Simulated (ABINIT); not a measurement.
Ca2H6Os (Fm-3m), treated twice.

It takes space group Fm-3m (No. 225, cubic). Conventional cell: a = 7.230 Å, b = 7.230 Å, c = 7.230 Å, α = 90.00°, β = 90.00°, γ = 90.00°. Nearest to Ca lie 12 H at 2.56 Å. Nearest to H lie 1 Os at 1.71 Å and 4 H at 2.42 Å and 4 Ca at 2.56 Å. Nearest to Os lie 6 H at 1.71 Å. Farther neighbours are not listed.

```
Ca H Os
1.0
     0.00000    3.61482    3.61482
     3.61482    0.00000    3.61482
     3.61482    3.61482    0.00000
Ca H Os
2 6 1
Direct
  0.25000 0.25000 0.25000
  0.75000 0.75000 0.75000
  0.76282 0.23718 0.23718
  0.23718 0.76282 0.76282
  0.23718 0.76282 0.23718
  0.76282 0.23718 0.76282
  0.23718 0.23718 0.76282
  0.76282 0.76282 0.23718
  0.00000 0.00000 0.00000
```

The cell and positions are those that the Materials Project relaxed with its own functionals (PBE, PBE+U or r2SCAN), kept fixed. Spin-orbit coupling is left out unless a run names it.

The first (ABINIT, G0W0 on PBEsol, norm-conserving files, 2×2×2 mesh, 83 bands, screening to 106.1 eV, Godby-Needs plasmon pole) moved the gap on the mesh from 2.60 eV to 3.84 eV.

Question: What gap does the second give (ABINIT, evGW0 on PBEsol, norm-conserving files, 2×2×2 mesh, 83 bands, screening to 106.1 eV, Godby-Needs plasmon pole, carried to self-consistency)?

3.94 eV, that is +0.10 eV from the first. Updating the levels in G widens the gap a little.

The 2×2×2 mesh is coarse for this cell, which bears on the long-range parts of exchange and screening.

The runs have no spin polarisation. For a closed low-spin shell that is the natural state; where a d or f shell is open it is a constraint, and the gap is then not the crystal's own.

Measured cost of this study's runs, whether or not they are used above (ABINIT, PBEsol, Ca2H6Os, 9 atoms, cutoff 33 Ha), all on 4 MPI ranks of Arm Neoverse V2, shared host:

| run | k-mesh | bands | screening cutoff | frequencies | runs | wall time |
| --- | --- | --- | --- | --- | --- | --- |
| SCF | 6×6×6 | – | – | – | 1 | 32 s |
| states at fixed density | 2×2×2 | 91 | – | – | 1 | 14 s |
| screening | 2×2×2 | 83 | 3.9 Ha | plasmon pole | 1 | 8.7 s |
| G0W0 self-energy | 2×2×2 | 83 | 3.9 Ha | plasmon pole | 1 | 4.9 s |
| evGW0 self-energy, one cycle | 2×2×2 | 83 | 3.9 Ha | plasmon pole | 4 | 16 s each |

Each time is that of one step. Some steps read the files of earlier runs, which need not all be listed here.

[Paths, hosts, dates, memory and timing lines, banners, echoed tables and standing remarks are left out of the program output.]

[Logs are printed without paths, hosts, clocks, repeated set-up lines and the standing remarks that a program may print on its own settings, such as how far it seeks lower states.]

[Runs of the session that timed out or met a known fault of the program may be left out.]

[Hosts, paths, dates, database ids (printed as entryN), source tags and the programs' standing remarks are cut or masked in the printed files.]

[G0W0 gaps are taken among the corrected bands and points alone; a level outside them can change the order at an edge.]

[Where the unnamed code stands beside ABINIT at settings called matched, ABINIT's density can come from a denser mesh and the files from another edition; pairs whose starting gaps differed by over 0.03 eV were left out, so agreement reads better than it is.]
